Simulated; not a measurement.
# From PBE to G0W0: GaGeTe (layers cut from the bulk crystal)

Aim: the quasiparticle gap of GaGeTe (layers cut from the bulk crystal), starting from PBE.

Method: PBE, then G0W0 on it, plane waves, PAW.

## Step 1: The structure

The cell holds 6 atoms: 2 Te, 2 Ga and 2 Ge. Its edges and angles: a = 4.072 Å, b = 4.072 Å, c = 39.700 Å, α = 90.0°, β = 90.0°, γ = 120.0°. It derives from GaGeTe. Vacuum lies along c.

As a file:

```cif
data_structure
_symmetry_space_group_name_H-M 'P 1'
_symmetry_Int_Tables_number 1
_cell_length_a 4.0721
_cell_length_b 4.0721
_cell_length_c 39.7000
_cell_angle_alpha 90.000
_cell_angle_beta 90.000
_cell_angle_gamma 120.000
_cell_volume 570.11
loop_
_atom_site_label
_atom_site_type_symbol
_atom_site_fract_x
_atom_site_fract_y
_atom_site_fract_z
_atom_site_occupancy
Te1 Te 0.88636 0.77273 0.39624 1
Ga2 Ga 0.21970 0.43940 0.42835 1
Ge3 Ge 0.21970 0.43940 0.48988 1
Ge4 Ge 0.55303 0.10606 0.51012 1
Ga5 Ga 0.55303 0.10606 0.57165 1
Te6 Te 0.88636 0.77273 0.60376 1
```

The structure was relaxed with PBE-D3(BJ). The runs that relaxed it are not among those shown. Spin-orbit coupling is left out unless a step names it. The Coulomb interaction is cut off across the vacuum.

## Step 2: Bands along the symmetry lines

The cheap functional maps the bands first; the places of the edges decide which points the dearer methods must see.

This step: DFT, PBE, plane waves, PAW; PAW set soft_1.

The input, input.yaml:

```yaml
crystal:
  lattice:
    - [4.0721207881, 0.0, 0.0]
    - [-2.0360603941, 3.5265600498, 0.0]
    - [0.0, 0.0, 39.7]
  atoms:
    - { symbol: Te, position: [0.8863649167, 0.7727298333, 0.396238935] }
    - { symbol: Ga, position: [0.21969825, 0.4393965, 0.4283536047] }
    - { symbol: Ge, position: [0.21969825, 0.4393965, 0.4898808998] }
    - { symbol: Ge, position: [0.5530315833, 0.1060631667, 0.5101191002] }
    - { symbol: Ga, position: [0.5530315833, 0.1060631667, 0.5716463953] }
    - { symbol: Te, position: [0.8863649167, 0.7727298333, 0.603761065] }
  periodic: [true, true, false]
kpoints:
  mp_grid: { grid: [6, 6, 1] }
  band_path:
    path:
      - [0, 0, 0]
      - [0.5, 0, 0]
      - [0.3333333333333, 0.3333333333333, 0]
      - [0, 0, 0]
    npoints: 10
hamiltonian:
  xc: pbe
  pseudopotentials: { kind: paw, paw: { folder: soft_1 } }
scf:
  occupations: { method: fermi_dirac, width: 0.02 }
  n_extra_bands: 6
output:
  eigenvalues: true
  write_density: true
  write_potential: true
  elf: true
  volumetric_format: npy
```

On the command line:

```sh
$ dft run input.yaml --threads 4 --pin off --max-ram 17510MiB --backend cpu --events-out ev --progress --plain --runs-dir out
```

Numbers of over 12 decimals in the logs are rounded to 6 here.

The log of the run:

```text
scf.n_extra_bands = 6 over 43 filled bands (N_el = 86.0): the run solves 49 bands
Engine: dft, aarch64-unknown-linux-gnu
Pseudopotentials: kind: paw
Pseudopotential: Te, paw, valence charge 16, recommended cutoff 420 eV (normal), soft_1/Te.paw
Pseudopotential: Ga, paw, valence charge 13, recommended cutoff 420 eV (normal), soft_1/Ga.paw
Pseudopotential: Ge, paw, valence charge 14, recommended cutoff 420 eV (normal), soft_1/Ge.paw
Functional definition: PBE
  parameter kappa = 0.804
  parameter beta = 0.066725
  exchange = pbe_x(kappa = kappa, mu = beta*pi^2/3)
  correlation = pbe_c(beta = beta)
Crystal: 6 atoms, lattice volume = 570.115 Å³
Basis set: ecut = 420 eV, 11125 PW (Γ)
Bands: 49, of which v1, the nominal top of the filled ones, is band 43 counted from 1 (42 counted from 0)
Symmetry: 12 space group operations
Space group: P-3m1 (ITA 164), of the structure as read, at distance tolerance 8.3e-5 Å
k-points: 7 of 36
Non-local potential: Te, projectors of the file, l = 0: 2, l = 1: 2, l = 2: 2, l = 3: 1
Non-local potential: Ga, projectors of the file, l = 0: 2, l = 1: 2, l = 2: 3, l = 3: 1
Non-local potential: Ge, projectors of the file, l = 0: 2, l = 1: 2, l = 2: 3, l = 3: 1
PAW form: soft (Blöchl's): semilocal exchange-correlation on the pseudo side does not see the compensation charge
PAW one-centre angular grid: Te, 590 points (default); XC on 64 Gauss nodes
PAW one-centre angular grid: Ga, 590 points (default); XC on 64 Gauss nodes
PAW one-centre angular grid: Ge, 590 points (default); XC on 64 Gauss nodes
Initial density: superposition of atomic densities (neutral atoms: chi_scale 0, normalization atom)
Initial wavefunctions: pseudopotential atomic-orbital guess
Functional: x = pbe(κ = 0.804, μ = 0.219515), c = pbe(β = 0.066725)
iter 1 solved again at ethr=2.01e-3 eV; its pass at ethr=3.10e-3 eV (dr2=1.73e0 eV) is discarded
SCF iter   1: F=—  HF=-30117.757928 eV  |F-HF|=—  |Δ(HF+E_count)|=         —  Δρ=1.60e-2  dr2=1.73e0  ethr=2.01e-3  ⟨swp⟩=1.0  Hψ=2144  notcnv=0
preconditioner: auto → Resta (q_TF=auto, 1.991 Å⁻¹)  ε∞=1.8  [insulator: Δε(μ)=0.521 eV  Ē_g=11.828 eV  σ=0.020 eV  W_gap=1.00  n_scr=90 (ndim 8)  ℏωp=10.5 eV  f_vac=0.693  D(μ)=0.00/eV (n_scr^D=0)  ε∞_Penn≈1.8  vacuum switching on, ρ_ref=1.0e-2 e/Å³]
SCF iter   2: F=—  HF=-30117.616864 eV  |F-HF|=—  |Δ(HF+E_count)|=   1.41e-1  Δρ=9.12e-3  dr2=7.36e-1  ethr=2.01e-3  ⟨swp⟩=4.4  Hψ=815  notcnv=0  defer=5
SCF iter   3: F=—  HF=-30117.627903 eV  |F-HF|=—  |Δ(HF+E_count)|=   1.10e-2  Δρ=5.19e-3  dr2=6.74e-1  ethr=8.56e-4  ⟨swp⟩=4.0  Hψ=600  notcnv=0  defer=11
SCF iter   4: F=—  HF=-30117.551734 eV  |F-HF|=—  |Δ(HF+E_count)|=   7.62e-2  Δρ=1.01e-3  dr2=1.10e-2  ethr=7.84e-4  ⟨swp⟩=3.3  Hψ=493  notcnv=0  defer=10
SCF iter   5: F=—  HF=-30117.551076 eV  |F-HF|=—  |Δ(HF+E_count)|=   6.58e-4  Δρ=4.77e-4  dr2=9.74e-4  ethr=1.28e-5  ⟨swp⟩=3.7  Hψ=816  notcnv=0  defer=11
SCF iter   6: F=—  HF=-30117.551760 eV  |F-HF|=—  |Δ(HF+E_count)|=   6.84e-4  Δρ=1.21e-4  dr2=9.36e-5  ethr=1.13e-6  ⟨swp⟩=3.3  Hψ=712  notcnv=0  defer=11
SCF iter   7: F=—  HF=-30117.551834 eV  |F-HF|=—  |Δ(HF+E_count)|=   7.43e-5  Δρ=4.64e-5  dr2=1.18e-5  ethr=1.09e-7  ⟨swp⟩=2.7  Hψ=650  notcnv=0  defer=11
SCF iter   8: F=—  HF=-30117.551852 eV  |F-HF|=—  |Δ(HF+E_count)|=   1.78e-5  Δρ=1.48e-5  dr2=1.31e-6  ethr=1.37e-8  ⟨swp⟩=2.9  Hψ=620  notcnv=0  defer=11
SCF iter   9: F=—  HF=-30117.551854 eV  |F-HF|=—  |Δ(HF+E_count)|=   2.12e-6  Δρ=4.16e-6  dr2=1.08e-7  ethr=1.52e-9  ⟨swp⟩=2.7  Hψ=629  notcnv=0  defer=11
SCF iter  10: F=-30117.551854 eV  HF=-30117.551854 eV  |F-HF|=2.51e-10  |Δ(HF+E_count)|=   2.22e-8  Δρ=1.50e-6  dr2=8.44e-9  ethr=1.16e-10  ⟨swp⟩=14.3  Hψ=1321  notcnv=0
SCF 1 converged in 10 iterations: F = -30117.551854 eV  dr2 = 8.44e-9
  greatest PAW one-centre occupation: 0.998 electrons in one spin orbital (limit 2), on the Ge atom at site 3 (counted from 0), in its partial waves of l = 2
NSCF: frozen V_eff on 31 k-points
WARN: The output density's exchange-correlation potential varies sharply where the density is thin. Do not read a vacuum level from v_tot or v_xc, or from such a field of the output density. On a cell that repeats whose density bears no net charge and no dipole along the vacuum's axis use v_es (v_loc + v_h of the components); under efield.dipole_correction with no amplitude use v_es + v_field, which holds any externa [...]
SCF converged after 10 iterations
Free energy (F): -30117.551854 eV
Harris-Foulkes:  -30117.551854 eV  (|F-HF|=2.51e-10)
Internal energy: -30117.551854 eV  (E = F + TS)
E sigma→0 (E₀):  -30117.551854 eV
Fermi energy:    -4.565513 eV
--- Per-component energies (eV) ---
  E_band       = -2054.704977
  E_kinetic    = 751.903707
  E_local      = -312379.974245  (includes V_loc(G=0)·N_el)
  E_nonlocal   = 379.887074
  E_hartree    = 155911.899260
  E_xc         = -513.269095
  E_vxc        = -443.684937  (∫ρ·V_xc dr)
  E_paw        = -17350.841253  (= ΣΔE_a)
  E_vpaw       = -2186.642260  (= ΣTr[D̂ρ^β])
  E_aug_tail   = -0.000189  (compensation charges beyond the density's cutoff)
  E_ewald      = 143082.842888
  E_smearing   = -0.000000  (= −TS)
  E_closure    = -0.000000  (closes the sum)
  Σ components = -30117.551854   (vs F -30117.551854, Δ=0.00e0)
--- Band table (eV; the first three rows and the last of 7) ---
  k-point 0: bands = [... 39 lower, -5.5442, -5.0672, -5.0672, -5.0619, -4.0901, -3.4630, -2.8406, -1.7535, ... 2 higher]
  k-point 1: bands = [... 39 lower, -6.1401, -5.9665, -5.4680, -5.1204, -3.0249, -2.6040, -2.2521, -1.6847, ... 2 higher]
  k-point 2: bands = [... 39 lower, -6.7222, -6.5999, -6.0894, -5.7698, -3.5756, -3.0832, -2.6437, -2.2405, ... 2 higher]
  k-point 6: bands = [... 39 lower, -6.9808, -6.9808, -6.8847, -6.5761, -2.8604, -2.8604, -1.6132, -1.2478, ... 2 higher]
```

It took 10 s on 4 threads of Arm Neoverse V1, shared host; peak memory 1.2 GiB.

Numbers from this step:

| Property | Result |
| --- | --- |
| filled bands | 43 |
| gap | 0.9083 eV |
| valence top at | k = (0.100, 0.000, 0.000) |
| conduction bottom at | Γ |
| least direct gap | 0.9718 eV |
| cell height | 39.7 Å |
| thickness between outer atoms | 8.239 Å |
| ionisation potential (top face) | 4.998 eV |
| electron affinity (top face) | 4.090 eV |

The gap is indirect, with the least direct gap 0.06 eV higher.

The electronic bands at the labelled points (eV, zero at the top of the highest nominally filled band):

```tsv
point	band 40	band 41	band 42	band 43	band 44	band 45	band 46	band 47
Γ	-0.55	-0.07	-0.07	-0.06	0.91	1.54	2.16	3.24
halfway	-1.52	-1.31	-0.80	-0.44	1.77	2.09	2.57	3.30
M	-2.10	-1.86	-1.34	-1.06	1.32	1.71	1.85	2.33
halfway	-2.43	-2.22	-1.59	-1.21	1.86	2.22	3.43	3.45
K	-1.98	-1.98	-1.89	-1.58	2.14	2.14	3.39	3.75
halfway	-1.96	-1.73	-1.45	-0.40	2.31	3.00	3.20	3.48
Γ	-0.55	-0.07	-0.07	-0.06	0.91	1.54	2.16	3.24
```

Valence density in the ca plane at fractional y = 0.106, with atoms of Ge and Ga within 0.2 Å of it. It is the smooth field of the valence electrons, not physical close to the nuclei.

Ten steps, logarithmic in the rise over the least value, from '0' (0 e/Å³) to '9' (32 e/Å³), each cell a mean:
```
11111100000111000000001111000000000000000000
00100000000111110000111110000000000000000000
00000000000112211111221100000000000000000000
00000000000136742124763100000000000000000000
00000000000149962126984100000000000000000000
00000000000138852125873100000000000000000000
00000000000123321112332100000000000000000000
00000000000111110001111100000000000000000000
01111000000111000000011110000000000000000000
11111100000110000000001111000000000000000000
11111100000110000000001111000000000000000000
```
Columns run along c (16.0 Å, from fractional 0.39 to 0.79 of the cell), rows up along a (4.1 Å). Atoms in or near the plane, at fractional coordinates: Ge at (0.51, 0.55), Ga at (0.57, 0.55).

ELF in the ca plane at fractional y = 0.106, with atoms of Ge and Ga within 0.2 Å of it. It is the smooth field of the valence electrons, not physical close to the nuclei.

Values, 6 rows by 16 columns, each cell a mean:
```
0.58 0.51 0.24 0.28 0.57 0.41 0.21 0.35 0.58 0.55 0.29 0.04 0.00 0.00 0.00 0.00
0.20 0.18 0.07 0.20 0.48 0.42 0.50 0.22 0.33 0.20 0.05 0.00 0.00 0.00 0.00 0.00
0.03 0.03 0.01 0.19 0.33 0.32 0.52 0.05 0.20 0.06 0.01 0.00 0.00 0.00 0.00 0.00
0.16 0.15 0.06 0.20 0.46 0.40 0.51 0.20 0.30 0.16 0.03 0.00 0.00 0.00 0.00 0.00
0.57 0.50 0.23 0.27 0.58 0.43 0.23 0.34 0.58 0.54 0.27 0.03 0.00 0.00 0.00 0.00
0.65 0.60 0.32 0.35 0.45 0.25 0.05 0.34 0.57 0.66 0.46 0.07 0.00 0.00 0.00 0.00
```
Columns run along c (16.0 Å, from fractional 0.39 to 0.79 of the cell), rows up along a (4.1 Å). Atoms in or near the plane, at fractional coordinates: Ge at (0.51, 0.55), Ga at (0.57, 0.55).

## Step 3: One-shot GW

Now the one-shot GW correction: screening in the RPA, then the self-energy of the levels asked for. This step takes PAW set soft_1 files.

This step: G0W0 on PBE, plane waves, PAW; PAW set soft_1.

input.yaml, the sections that differ from step 2:

```yaml
kpoints:
  mp_grid: { grid: [6, 6, 1] }
scf:
  occupations: { method: fixed }
  convergence: { dr2_threshold: 1.0e-10 }
gw:
  n_empty_bands: 678
  ecut_chi: 65.0
  qp_bands: [v2, c2]
  qp_kpoints: band_edges
  screening: { model: contour_deformation }
# crystal, hamiltonian: as in step 2
# output: removed
```

The log of the run:

```text
[...]
Crystal: 6 atoms, lattice volume = 570.115 Å³
Basis set: ecut = 420 eV, 11125 PW (Γ)
Bands: 52, of which v1, the nominal top of the filled ones, is band 43 counted from 1 (42 counted from 0)
Symmetry: 12 space group operations
[...]
k-points: 7 of 36
[...]
SCF iter  13: F=-30117.551854 eV  HF=-30117.551854 eV  |F-HF|=2.58e-10  |Δ(HF+E_count)|=  2.00e-10  Δρ=8.44e-8  dr2=4.97e-11  ethr=1.00e-12  ⟨swp⟩=18.1  Hψ=2050  notcnv=0
SCF 1 converged in 13 iterations: F = -30117.551854 eV  dr2 = 4.97e-11
[...]
NSCF: frozen V_eff on 7 k-points
G₀W₀ screening: q 1/7
[... further progress lines ...]
SCF converged after 13 iterations
Free energy (F): -30117.551854 eV
[...]
Internal energy: -30117.551854 eV  (E = F + TS)
E sigma→0 (E₀):  -30117.551854 eV
Fermi energy:    -5.061956 eV
[...]
--- Band table (eV; the first three rows and the last of 7) ---
  k-point 0: bands = [... 39 lower, -5.5443, -5.0673, -5.0673, -5.0620, -4.0901, -3.4631, -2.8406, -1.7535 (-1.7535°), ... 5 higher]
  k-point 1: bands = [... 39 lower, -6.1401, -5.9666, -5.4680, -5.1204, -3.0249, -2.6040, -2.2521, -1.6847, ... 5 higher]
  k-point 2: bands = [... 39 lower, -6.7222, -6.5999, -6.0895, -5.7698, -3.5756, -3.0832, -2.6437, -2.2405, ... 5 higher]
  k-point 6: bands = [... 39 lower, -6.9808, -6.9808, -6.8847, -6.5762, -2.8604, -2.8604, -1.6132, -1.2478, ... 5 higher]
  ° read free of the cell's end (the report's vacuum.weakly_bound_levels)
--- G₀W₀: contour deformation, 7 samples at zero and on the imaginary axis and 2 off it, 36 q-points, 678 empty bands' worth ---
  eigenvalues of the whole cell's RPA ε∞ on this k-mesh (on a slab, of 1 + 4πα/V) = 1.2575, 6.6285, 6.6285; static W/v taken at q = 0 is 0.321424
  gw.qp_kpoints: band_edges: 6 of 7 stored k-points solved, in 1 pass; an edge of the gap read off the rows below is read off those points alone
    valence top: of the k-points left out ik 5 came nearest to being solved in a further pass, in band 43 (counted from 1, as in the quasiparticle table): it holds the edge there only if its correction is more favourable than any solved in that band by at least 0.998 eV; those differ by 0.143 eV
    conduction bottom: of the k-points left out ik 5 came nearest to being solved in a further pass, in band 44 (counted from 1, as in the quasiparticle table): it holds the edge there only if its correction is more favourable than any solved in that band by at least 0.870 eV; those differ by 0.148 eV
    ik  band        ε_KS         Σx   Σc(E_QP)       V_xc       Z   E_QP_lin       E_QP  E_QP is
     0    42     -5.0673   -15.3832     0.9632   -14.0918  0.7238    -5.4021    -5.3953  root
     0    43     -5.0620   -14.4171     0.8991   -13.1803  0.7241    -5.4068    -5.3997  root
     0    44     -4.0901   -10.6597    -3.0131   -14.0943  0.7319    -3.6568    -3.6686  root
     0    45     -3.4631    -9.8494    -3.3217   -13.6148  0.7360    -3.0069    -3.0194  root
     1    42     -5.4680   -15.4119     1.1256   -13.9343  0.7199    -5.8279    -5.8200  root
     1    43     -5.1204   -14.8139     1.0193   -13.4370  0.7218    -5.4862    -5.4780  root
     1    44     -3.0249    -9.6660    -3.3216   -13.3836  0.7288    -2.6186    -2.6290  root
     1    45     -2.6040    -8.9938    -3.5293   -12.8508  0.7243    -2.2692    -2.2763  root
     2    42     -6.0895   -15.4219     1.4123   -13.6193  0.7125    -6.4900    -6.4797  root
     2    43     -5.7698   -14.8501     1.2862   -13.1702  0.7132    -6.1745    -6.1636  root
     2    44     -3.5756    -9.1862    -3.1778   -12.7042  0.7323    -3.2283    -3.2355  root
     2    45     -3.0832    -8.0851    -3.4037   -11.6816  0.7316    -2.8885    -2.8904  root
     3    42     -6.3425   -15.4320     1.5299   -13.4981  0.7097    -6.7580    -6.7465  root
     3    43     -6.0624   -14.9465     1.4499   -13.0880  0.7079    -6.4829    -6.4710  root
     3    44     -3.6739    -9.6071    -3.0881   -13.0347  0.7318    -3.3274    -3.3345  root
     3    45     -3.2837    -8.1771    -3.2776   -11.6822  0.7314    -3.0532    -3.0563  root
     4    42     -6.4485   -15.0225     1.7360   -12.8187  0.7118    -6.9445    -6.9162  root
     4    43     -5.4007   -15.0903     1.1634   -13.5551  0.7183    -5.7816    -5.7726  root
     4    44     -2.6835    -9.9744    -3.4022   -13.7976  0.7215    -2.2502    -2.2625  root
     4    45     -2.0030    -7.8580    -3.6136   -11.6883  0.7240    -1.7831    -1.7862  root
     6    42     -6.8847   -15.1098     2.0237   -12.5814  0.6794    -7.4106    -7.3893  root
     6    43     -6.5762   -15.3623     1.9059   -12.9753  0.6937    -7.0769    -7.0572  root
     6    44     -2.8604    -8.1433    -3.4545   -11.8717  0.7293    -2.5816    -2.5865  root
     6    45     -2.8604    -8.1433    -3.4545   -11.8717  0.7293    -2.5816    -2.5865  root
```

Wall time 12 min (4 threads); peak memory 6.4 GiB; 46 min of CPU time.

This step gave:

```yaml
bands_summed: 721
plane_waves_in_the_screening_matrix: 707
q_points_in_the_mesh: 36
g0w0_gap_on_the_mesh: 1.727 eV
k_of_the_valence_top: 0, 0, 0
k_of_the_conduction_bottom: 0, 0, 0
starting_gap_on_the_mesh: 0.9719 eV
z_at_the_valence_top: 0.7238
z_at_the_conduction_bottom: 0.7319
least_direct_g0w0_gap_on_the_computed_points: 1.727 eV
```

The gap on the mesh goes from 0.97 eV to 1.73 eV, a correction of +0.75 eV. Between the two edge states, bare exchange in place of the xc potential would open the gap by 4.73 eV, and correlation takes back 3.98 eV. The start differs from the 0.91 eV found before because this mesh misses an edge.

Limits: finite bands, cutoff and mesh; coarse mesh for a sheet; no spin-orbit coupling. v1 is the top filled band, c1 the lowest empty one. Levels before and after the correction, in eV, zero at the valence-band top of each column:

```tsv
	conduction bottom	valence top
Kohn-Sham	0.97	0.00
G0W0	1.73	0.00
```

```tsv
	level	occupation	energy (eV)
Kohn-Sham	Γ v2	2	-0.005
Kohn-Sham	Γ v1	2	0.000
Kohn-Sham	Γ c1	0	0.972
Kohn-Sham	Γ c2	0	1.599
G0W0	Γ v2	2	0.000
G0W0	Γ v1	2	-0.004
G0W0	Γ c1	0	1.727
G0W0	Γ c2	0	2.376
```

(Continued in part 2 of 2.)

[Paths, hosts, dates, memory and timing lines, banners, echoed tables and standing remarks are left out of the program output.]

[Logs are printed without paths, hosts, clocks, repeated set-up lines and the standing remarks that a program may print on its own settings, such as how far it seeks lower states.]

[Runs of the session that timed out or met a known fault of the program may be left out.]

[Cells called generated may have been cut or substituted from an entry of the Crystallography Open Database or the Materials Project.]

[Hosts, paths, dates, database ids (printed as entryN), source tags and the programs' standing remarks are cut or masked in the printed files.]
